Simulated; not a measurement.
**Te2Mo (model structure): second-harmonic generation and kin**

How strongly does Te2Mo (model structure) double the frequency of light? The cell was made here by substitution or stacking, whether or not such a phase is known.

Main program and level: unnamed code; DFT, PBE, plane-wave PAW, default files, scalar-relativistic, independent-particle optical response without local fields.

This is a report of a sequence of runs, with most program output left out.

## (1) The structure

The cell holds 3 atoms: 2 Te and 1 Mo. Cell: a = 3.594 Å, b = 3.594 Å, c = 30.959 Å, α = 90.0°, β = 90.0°, γ = 120.0°. All Se replaced by Te in a single layer of MoSe2. Vacuum lies along c. The height across the vacuum is the one that the program set for its solve, not the one typed.

## (2) Relaxation

Spectra hang on bond lengths, so the cell is first brought to its minimum.

This step: DFT, PBE, plane-wave PAW, default files, scalar-relativistic, relaxation.

File input.yaml:

```yaml
crystal:
  lattice:
    - [3.59416559, 0.0, 0.0]
    - [-1.79708279, 3.1126387, 0.0]
    - [0.0, 0.0, 19.30763106]
  atoms:
    - { symbol: Te, position: [0.33333333, 0.66666667, 0.59269986] }
    - { symbol: Te, position: [0.33333333, 0.66666667, 0.40730014] }
    - { symbol: Mo, position: [0.0, 0.0, 0.50004769] }
  periodic: [true, true, false]
kpoints:
  mp_grid: { grid: [7, 7, 1] }
scf:
  occupations: { method: fermi_dirac, width: 0.05 }
hamiltonian:
  xc: pbe
  pseudopotentials: { kind: paw }
output:
  forces: true
  stress: true
relax:
  f_tol: 0.02
  max_steps: 50
  cell: {}
```

Run with:

```
$ dft run input.yaml --threads 4 --pin off --max-ram 8192MiB --backend cpu --events-out ev --progress --plain --runs-dir out
```

Elapsed: 8.2 s, on 4 threads of Arm Neoverse V2, shared host; peak memory 0.61 GiB.

With the open boundary the program solves in a cell lengthened to 31.0 Å along the normal; volumes below are of that cell.

Step by step:

```
step  energy less that of the first step (eV)  largest force component (eV/Å)  volume (Å³)
   1                                   0.0000                          0.0600       346.35
   2                                  -0.0040                          0.2477       336.80
   3                                  -0.0087                          0.0146       338.65
   4                                  -0.0087                          0.0013       338.82
  5*                                  -0.0084                          0.0013       338.82
```

Relaxation steps marked * repeat the geometry before them on a plane-wave basis chosen anew for their cell, so energy and pressure can jump there.

The run keeps the 6 symmetry operations that it works with, so distortions that break them were not tested.

```
cell as run  before  after  change
      a (Å)   3.594  3.555  -1.1 %
      b (Å)   3.594  3.555  -1.1 %
```

The atoms that moved most (Å, along periodic axes as changes of fractional coordinates times the final cell, across vacuum about the mean position):

```
atom     dx     dy      dz  length
 Te1  0.000  0.000   0.018   0.018
 Te2  0.000  0.000  -0.018   0.018
```

Final coordinates:

```xyz
3
Lattice="3.5549 0.0000 0.0000 -1.7774 3.0786 0.0000 0.0000 0.0000 30.9593" Properties=species:S:1:pos:R:3
Te    0.0000    2.0524   11.4621
Te    0.0000    2.0524    7.8462
Mo    0.0000    0.0000    9.6541
```

The relaxation ends with a largest force component of 0.0013 eV/Å.

## (3) Ground state and bands

First the ground state: is it a metal or has it a gap?

This step: DFT, PBE, plane-wave PAW, default files, scalar-relativistic, ground state.

File input.yaml:

```yaml
crystal:
  lattice:
    - [3.5548554621, -2.9e-09, 0.0]
    - [-1.7774277286, 3.0785951384, 0.0]
    - [0.0, 0.0, 18.62]
  atoms:
    - { symbol: Te, position: [0.3333333333, 0.6666666667, 0.5970966826] }
    - { symbol: Te, position: [0.3333333333, 0.6666666667, 0.4029033174] }
    - { symbol: Mo, position: [0.0, 0.0, 0.4999967597] }
kpoints:
  mp_grid: { grid: [7, 7, 1] }
  band_path:
    path:
      - [0.0, 0.0, 0.0]
      - [0.5, 0.0, 0.0]
      - [0.33333333, 0.33333333, 0.0]
      - [0.0, 0.0, 0.0]
    npoints: 20
scf:
  occupations: { method: fermi_dirac, width: 0.05 }
  n_extra_bands: 7
hamiltonian:
  xc: pbe
  pseudopotentials: { kind: paw }
output:
  forces: true
  stress: true
  populations: true
  write_bands: true
  write_density: true
  write_potential: true
  elf: true
  volumetric_format: npy
```

It took 4 s on 4 threads; peak memory 0.56 GiB; 15 s of CPU time.

Numbers from this step:

```
free energy                  : -18916.7290 eV
Fermi energy                 : 2.002 eV
gap by band count            : 1.392 eV
electrons                    : 46
symmetry operations          : 12
gap on the path              : 1.079 eV
least direct gap on the path : 1.079 eV
```

There is a gap, 1.08 eV on the path.

## (4) Spectrum

The spectrum is a sum over vertical transitions between filled and empty bands at the fixed density, so many empty bands are needed.

This step: DFT, PBE, plane-wave PAW, default files, scalar-relativistic, independent-particle optical response without local fields.

input.yaml, the sections that differ from step 3:

```yaml
kpoints:
  mp_grid: { grid: [7, 7, 1] }
scf:
  occupations: { method: fixed }
output:
  optics:
    e_range: [0, 15]
    de: 0.05
    sigma: 0.2
    nscf_kmesh: { grid: [18, 18, 1] }
    bands: { spectra_wanted_up_to: 15 }
# crystal, hamiltonian: as in step 3
```

Elapsed: 41 s, on 4 threads; peak memory 1.2 GiB; 2.7 min of CPU time.

This step gave:

| Quantity | Value |
| --- | --- |
| static polarisability along x | 11.00 Å |
| onset (0.5 % absorbance, or the direct gap if higher) | 1.079 eV |
| strongest absorbance peak | 4.867 eV |
| peak absorbance | 21.79 % |
| least direct gap on the mesh | 1.079 eV |
| bands summed | 71 |
| spectra valid up to | 20.89 eV |
| program's estimate of the k-sum error in Im epsilon | 0.05 % |
| electrons in the f-sum | 26.80 |

The absorbance of the free sheet, E ∥ x or y has structure finer than the step of the table below, so its rows give means over 0.5 eV, whole bins alone (the curve runs from 0 to 15 eV). Peaks (eV: height): 1.80: 14.4, 2.95: 21.6, 4.85: 21.8, 8.45: 20.1.

Table of absorbance of the free sheet, E ∥ x or y by photon energy; means over each step:

photon energy (eV), absorbance of the free sheet, E ∥ x or y (%) and a bar:
```
      0.5        0.0 
      1.0        1.5 ##
      1.5        8.0 ############
      2.0       11.6 #################
      2.5       13.6 ####################
      3.0       20.8 ##############################
      3.5       19.5 ############################
      4.0       15.6 #######################
      4.5       18.2 ##########################
      5.0       18.4 ###########################
      5.5        7.6 ###########
      6.0        6.5 #########
      6.5        6.4 #########
      7.0        6.3 #########
      7.5        9.0 #############
      8.0       13.8 ####################
      8.5       19.0 ############################
      9.0       15.3 ######################
      9.5       12.4 ##################
     10.0        9.8 ##############
     10.5        8.5 ############
     11.0        8.7 #############
     11.5        6.7 ##########
     12.0        7.6 ###########
     12.5        7.2 ##########
     13.0        6.2 #########
     13.5        5.7 ########
     14.0        4.8 #######
     14.5        4.6 #######
```

## (5) Second-order susceptibility

Perturbation theory gives the static χ(2) as a third derivative of the energy, with local fields and without empty bands; it vanishes with a centre of inversion.

This step: DFT, PBE, plane-wave PAW, default files, scalar-relativistic, static second-order response by perturbation theory.

input.yaml, the sections that differ from step 4:

```yaml
crystal:
  lattice:
    - [3.5548554621, -2.9e-09, 0.0]
    - [-1.7774277286, 3.0785951384, 0.0]
    - [0.0, 0.0, 18.62]
  atoms:
    - { symbol: Te, position: [0.3333333333, 0.6666666667, 0.5970966826] }
    - { symbol: Te, position: [0.3333333333, 0.6666666667, 0.4029033174] }
    - { symbol: Mo, position: [0.0, 0.0, 0.4999967597] }
  periodic: [true, true, false]
dielectric:
  raman: true
# kpoints, scf, hamiltonian: as in step 4
# output: removed
```

The job ended after 14 min (4 threads; peak memory 3.1 GiB).

This step gave:

- largest chi(2) component at low energy: 55.59 nm pm/V

Static second-order susceptibility; symmetry ties some of these components together, cell value times cell height. Chi2, by row:

```
component  χ(2) (nm·pm/V)
      xxy          -55.59
      yyy           55.59
```

## (6) Summary of results

```
gap on the path                                                      : 1.08 eV
least direct gap on the path                                         : 1.08 eV
static polarisability along x                                        : 11.0 Å
onset (0.5 % absorbance, or the direct gap if higher)                : 1.08 eV
strongest absorbance peak                                            : 4.87 eV
peak absorbance                                                      : 21.8 %
largest chi(2) component at low energy (second-order susceptibility) : 55.6 nm pm/V
```

**Reading.** The largest component at low energy is 55.6 nm pm/V. In the base spectrum excitons and phonon-assisted transitions are missing, and so are local fields; PBE gaps are as a rule too small, which pulls the onset down and the polarisability up. In the base run ε includes the program's bounded estimate of what the bands above those summed add. Spin-orbit coupling is left out although heavy atoms are present. In the base run the cell is 18.6 Å high, and the in-plane polarisability is (ε − 1) times that height over 4π; a run in another cell uses its own height.

[Logs are printed without paths, hosts, clocks, repeated set-up lines and the standing remarks that a program may print on its own settings, such as how far it seeks lower states.]

[Hosts, paths, dates, database ids (printed as entryN), source tags and the programs' standing remarks are cut or masked in the printed files.]
